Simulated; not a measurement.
# Cl_N in GaN (F-43m), charge +2, part 2 of 2

How does the lattice of GaN (F-43m) respond to Cl_N at charge +2, and which states lie at the filling edge? The model is a cell of 54 host atoms with 1 N taken out and 1 Cl put in.

Plane-wave PAW DFT, r2SCAN and PBEsol; relaxation and single points of a defect supercell at fixed charge in a uniform background.

So far: The starting structure; Geometry, r2SCAN.

### 3. Single point on the relaxed structure

Level of this step: plane-wave PAW DFT, r2SCAN; single point of a charged defect supercell on the structure relaxed with r2SCAN; PAW set soft_1.

This run also reports how far each state near the gap is spread.

qp2.point/input.yaml

```yaml
crystal:
  checkpoint: "../qp2.relax.run"
  host: checkpoint
total_charge: 2
basis:
  ecutwfc: 500
  xc_grid: 2
hamiltonian:
  xc: r2scan
  pseudopotentials: { kind: paw, paw: { folder: soft_1 } }
kpoints:
  mp_grid: { grid: [2, 2, 2], shift: [0.5, 0.5, 0.5] }
scf:
  occupations: { method: fixed }
  max_iter: 100
output:
  forces: true
  eigenvalues: true
  charged_corrections:
    epsilon: 6.0
    static_epsilon: 10.56
    defect_position: [0.416667, 0.416667, 0.416667]
  eigenstates: { localisation: true }
  populations: true
checkpoint:
  read: "../qp2.relax.run"
  write: "../qp2.point.run"
  compress: false
  write_wavefunctions: false
  write_every: 100000
```

Started as:

```bash
$ dft run input.yaml --threads 4 --pin off --max-ram 15073MiB --backend cpu --events-out ev --progress --plain --runs-dir out
```

Numbers of over 12 decimals in the logs are rounded to 6 here.

What it wrote:

```text
[...]
Warning: at least one further symmetry operation maps every atom of the structure, as the run holds it, onto an atom to within 2.94e-5 (fractional), and is not used: no operation is sought that the atoms, as the run holds them, miss by more than 2.00e-5, [...]
crystal.checkpoint: the structure is that of <dir>, a `relax` run, at its step 6: its result, under r2scan at a charge of 2 e; 54 atoms read, 0 with a starting moment; crystal.structure_sha256 for this input is
[...]
Crystal: 54 atoms, lattice volume = 614.353 Å³
Basis set: ecut = 500 eV, 15593 PW (Γ), exchange–correlation on 144×144×144 points (8 copies of the dense FFT grid, shifted against one another)
Bands: 297, of which v1, the nominal top of the filled ones, is band 243 counted from 1 (242 counted from 0)
Symmetry: 1 space group operations
[...]
k-points: 4 of 8 (time reversal used)
[...]
SCF iter   1: F=—  HF=-113481.359029 eV  |F-HF|=—  |Δ(HF+E_count)|=         —  Δρ=1.70e-6  dr2=2.02e-8  dr2_τ=3.52e-10  ethr=1.31e-11  ⟨swp⟩=3.0  Hψ=2931  notcnv=0
[...]
SCF iter   2: F=-113481.359029 eV  HF=-113481.359029 eV  |F-HF|=1.83e-9  |Δ(HF+E_count)|=   5.73e-9  Δρ=1.16e-6  dr2=9.73e-9  dr2_τ=1.63e-10  ethr=4.15e-12  ⟨swp⟩=3.0  Hψ=2815  notcnv=0
SCF 1 converged in 2 iterations: F = -113481.359029 eV  dr2 = 9.73e-9
[...]
SCF converged after 2 iterations
Free energy (F): -113481.359029 eV
[...]
Internal energy: -113481.359029 eV  (E = F + TS)
E sigma→0 (E₀):  -113481.359029 eV
Fermi energy:    9.544923 eV
[...]
--- Forces (eV/Å), atoms counted from 1 ---
  atom   1  Ga    -0.00000731     0.00052481    -0.00027134
  atom   2  N     -0.00019332    -0.00071190    -0.00012244
  [... 7 atoms left out ...]
  atom  10  N     -0.00042862     0.00028636     0.00060823
  [... 11 atoms left out ...]
  atom  22  N      0.00044256    -0.00042745     0.00110431
  [... 3 atoms left out ...]
  atom  26  N      0.00095160     0.00090461    -0.00112022
  atom  27  Ga    -0.00052776    -0.00042676    -0.00026837
  atom  28  Cl    -0.00200081    -0.00120852    -0.00193210
  atom  29  Ga     0.00024631     0.00017369    -0.00068911
  [... 3 atoms left out ...]
  atom  33  Ga    -0.00011532    -0.00107952     0.00060025
  [... 6 atoms left out ...]
  atom  40  N      0.00048467    -0.00049888     0.00095977
  [... 3 atoms left out ...]
  atom  44  N      0.00072190     0.00060851    -0.00114535
  atom  45  Ga    -0.00091130     0.00008970     0.00059574
  [... 9 atoms left out ...]
  max |Σ_I F_I| component: 4.27e-3 eV/Å
--- Charged-cell corrections in eV (Makov–Payne, q = +2.000 e, ε = 6.000 of the electrons, 10.560 with the ions) ---
[...]
E_corr1          = +1.630788  (monopole, q²α_M/2εL)
  F Makov-Payne    = n/a  (the rows are of the electrons' constant alone; dft place-levels tells what screens the charge)
[...]
--- Band table (eV) ---
[...]
[... further k-points left out ...]
--- Löwdin populations: 54 sites ---
  site symbol       q [e]
     0     Ga     12.1371
     1      N      5.7855
  [... 7 atoms left out ...]
     9      N      5.7890
  [... 11 atoms left out ...]
    21      N      5.7890
  [... 3 atoms left out ...]
    25      N      5.7890
    26     Ga     12.1716
    27     Cl      6.8735
    28     Ga     12.1717
  [... 3 atoms left out ...]
    32     Ga     12.1717
  [... 6 atoms left out ...]
    39      N      5.7890
  [... 3 atoms left out ...]
    43      N      5.7890
    44     Ga     12.1717
  [... 9 atoms left out ...]
  spilling = 0.001658 (of n_electrons = 486.000000)
```

Elapsed: 55 s, on 4 threads of Intel Xeon Platinum 8259CL at 2.50GHz (Skylake/Cascade Lake), shared host; peak memory 4.2 GiB; 3.3 min of CPU time.

States next to the filling edge at the first k-point, on the run's own zero (eigenstates.tsv). The participation number counts the atoms that a state is spread over, of 54; bands count from 0.

| spin | band | energy (eV) | occupation | participation | largest share on | share |
| --- | --- | --- | --- | --- | --- | --- |
| both | 237 | 8.853 | 2.00 | 33.3 | N32 | 0.04 |
| both | 238 | 8.873 | 2.00 | 26.3 | N54 | 0.08 |
| both | 239 | 9.072 | 2.00 | 35.1 | N38 | 0.04 |
| both | 240 | 9.073 | 2.00 | 35.1 | N6 | 0.04 |
| both | 241 | 9.545 | 2.00 | 30.4 | N6 | 0.05 |
| both | 242 | 9.545 | 2.00 | 30.4 | N52 | 0.05 |
| both | 243 | 12.422 | 0.00 | 52.5 | N2 | 0.03 |
| both | 244 | 13.800 | 0.00 | 36.9 | Ga27 | 0.08 |
| both | 245 | 14.022 | 0.00 | 33.4 | Ga33 | 0.07 |
| both | 246 | 14.022 | 0.00 | 33.4 | Ga45 | 0.09 |
| both | 247 | 14.145 | 0.00 | 44.4 | Ga27 | 0.06 |

Under r2SCAN at the first k-point of a 2×2×2 shifted mesh, the highest filled state is spread over 30 of 54 atoms, and the lowest empty one, 2.88 eV above it, is spread over 52 of 54 atoms.

Valence electrons by atom (Löwdin), nearest atoms first, with the excess over far atoms of the same element, which can also hold differences between inequivalent host sites (the log counts sites from 0):

| atom | distance from the centre (Å) | electrons | excess |
| --- | --- | --- | --- |
| Cl28 | 0.01 | 6.874 | - |
| Ga27 | 2.32 | 12.172 | 0.029 |
| Ga45 | 2.32 | 12.172 | 0.029 |
| Ga29 | 2.33 | 12.172 | 0.029 |
| Ga33 | 2.33 | 12.172 | 0.029 |
| N22 | 3.20 | 5.789 | 0.001 |
| N26 | 3.20 | 5.789 | 0.001 |
| N40 | 3.20 | 5.789 | 0.001 |

### 4. Single point on the relaxed structure, PBEsol

PBEsol on the same structure is run to see how far the result rests on the functional, though not on the errors that semilocal functionals share.

qp2.pbesol/input.yaml

```yaml
crystal:
  checkpoint: "../qp2.relax.run"
  host: checkpoint
total_charge: 2
basis:
  ecutwfc: 420
  xc_grid: 2
hamiltonian:
  xc: pbesol
  pseudopotentials: { kind: paw, paw: { folder: soft_1 }, xc_functional: pbe }
kpoints:
  mp_grid: { grid: [2, 2, 2], shift: [0.5, 0.5, 0.5] }
scf:
  occupations: { method: fermi_dirac, width: 0.01 }
  max_iter: 100
output:
  forces: true
  eigenvalues: true
  charged_corrections:
    epsilon: 6.0
    static_epsilon: 10.56
    defect_position: [0.416667, 0.416667, 0.416667]
checkpoint:
  write: "../qp2.pbesol.run"
  compress: false
  write_wavefunctions: false
  write_every: 100000
```

What it wrote:

```text
[...]
Crystal: 54 atoms, lattice volume = 614.353 Å³
Basis set: ecut = 420 eV, 12039 PW (Γ), exchange–correlation on 128×128×128 points (8 copies of the dense FFT grid, shifted against one another)
Bands: 297, of which v1, the nominal top of the filled ones, is band 243 counted from 1 (242 counted from 0)
Symmetry: 1 space group operations
[...]
k-points: 4 of 8 (time reversal used)
[...]
SCF iter   1: F=—  HF=-112043.843333 eV  |F-HF|=—  |Δ(HF+E_count)|=         —  Δρ=1.20e-1  dr2=7.97e1  ethr=3.10e-3  ⟨swp⟩=5.0  Hψ=3772  notcnv=0  defer=17
[...]
SCF iter   5: F=—  HF=-112019.465529 eV  |F-HF|=—  |Δ(HF+E_count)|=   5.05e-2  Δρ=3.04e-3  dr2=3.76e-2  ethr=1.74e-5  ⟨swp⟩=3.0  Hψ=2310  notcnv=0  defer=129
[...]
--- Forces (eV/Å), atoms counted from 1 ---
  atom   1  Ga     0.00402177     0.00451280     0.00375370
  atom   2  N     -0.00757229    -0.00824846    -0.00768257
  [... 7 atoms left out ...]
  atom  10  N      0.05757850    -0.00669045    -0.00635568
  [... 11 atoms left out ...]
  atom  22  N     -0.00651563     0.05757900    -0.00598708
  [... 3 atoms left out ...]
  atom  26  N     -0.00602460    -0.00618465     0.05691878
  atom  27  Ga     0.00016922     0.00027714     0.00043747
  atom  28  Cl    -0.00289392    -0.00217063    -0.00285208
  atom  29  Ga    -0.00028403    -0.00033564    -0.00050456
  [... 3 atoms left out ...]
  atom  33  Ga    -0.00062594    -0.00090095     0.00008299
  [... 6 atoms left out ...]
  atom  40  N     -0.00648865     0.00698692    -0.05607838
  [... 3 atoms left out ...]
  atom  44  N     -0.00623512    -0.05641818     0.00638000
  atom  45  Ga    -0.00071960    -0.00044133     0.00004772
  [... 9 atoms left out ...]
  max |Σ_I F_I| component: 4.51e-7 eV/Å
[...]
E_corr1          = +1.630788  (monopole, q²α_M/2εL)
[...]
--- Band table (eV) ---
[...]
[... further k-points left out ...]
[key lines of the parts left out:]
SCF converged after 11 iterations
Free energy (F): -112019.440672 eV
Fermi energy:    10.895502 eV
```

The job ended after 56 s (4 threads; peak memory 3.3 GiB; 3.4 min of CPU time).

Under PBEsol at a 2×2×2 shifted mesh the largest force component on this structure is 0.06 eV/Å. Filled and empty levels lie 2.43 eV apart, against 2.88 eV under r2SCAN at the same k-points.

From the caveats of place-levels on the r2SCAN run of this state at a 2×2×2 shifted mesh, each cut to its opening words:

- charge +2: it parts from the run at its places by a charge that spreads by about 2.7 Å along one vector (1.3 Å or more is wide), by its potential at epsilon 6, taken for [...]
- charge +2: its alignment with the host at atomic sites is doubtful: the mean over the far sites moves by -0.2063 eV from their farther parts to their nearer, more than [...]

### 5. What came out

| Quantity | Value |
| --- | --- |
| charge | +2 |
| total moment | none, the run has no spin polarisation |
| energy gained in the first finished relaxation of this state as set up | 8.93 eV, from the randomly displaced start |
| largest displacement from the ideal sites (r2SCAN) | 0.38 Å |
| neighbours of Cl28 (r2SCAN) | Ga 2.32, Ga 2.32, Ga 2.32, Ga 2.32, N 3.20, N 3.20, N 3.20, N 3.20, N 3.20, N 3.20, N 3.20, N 3.20, N 3.20, N 3.20 Å |
| move of Cl28 off its site | 0.00 Å |
| highest filled state at the first k-point | spread over 30 of 54 atoms |
| lowest empty state at the first k-point | 2.88 eV above it, spread over 52 of 54 atoms |

**Reading.** At charge +2 the cell relaxes by 8.93 eV from its start (a figure that depends in part on that start) in its first finished relaxation; after the last one (r2SCAN) atoms stand up to 0.38 Å from the ideal sites; at the first k-point the highest filled state is spread over 30 of 54 atoms and the lowest empty one lies 2.88 eV above it. place-levels (r2SCAN) holds charge +2 at 0 μB, and puts (+2/+1) at 2.25 eV (with band filling) above the valence top, with a gap of 2.17 eV. The energy fell by 8.932 eV from the randomly displaced start; against the sites as typed, Ga33 ends farthest off, by 0.38 Å, once the mean shift is taken out. Against a neutral run at the same places, place-levels reads the difference in charge as wide (2.68 Å where it is widest against the cell, wide from 1.35 Å); the carrier so read can be that of either run. Keep in mind: r2SCAN makes the gap too small and tends to spread out bound carriers.

[Logs are printed without paths, hosts, clocks, repeated set-up lines and the standing remarks that a program may print on its own settings, such as how far it seeks lower states.]

[Hosts, paths, dates, database ids (printed as entryN), source tags and the programs' standing remarks are cut or masked in the printed files.]

[A defect's name tells the site on which it was built; relaxed atoms can leave that site.]

[For some hosts the program warned that the k-mesh of the response run may be too coarse for force constants and the static dielectric constant; such warnings are not shown here.]
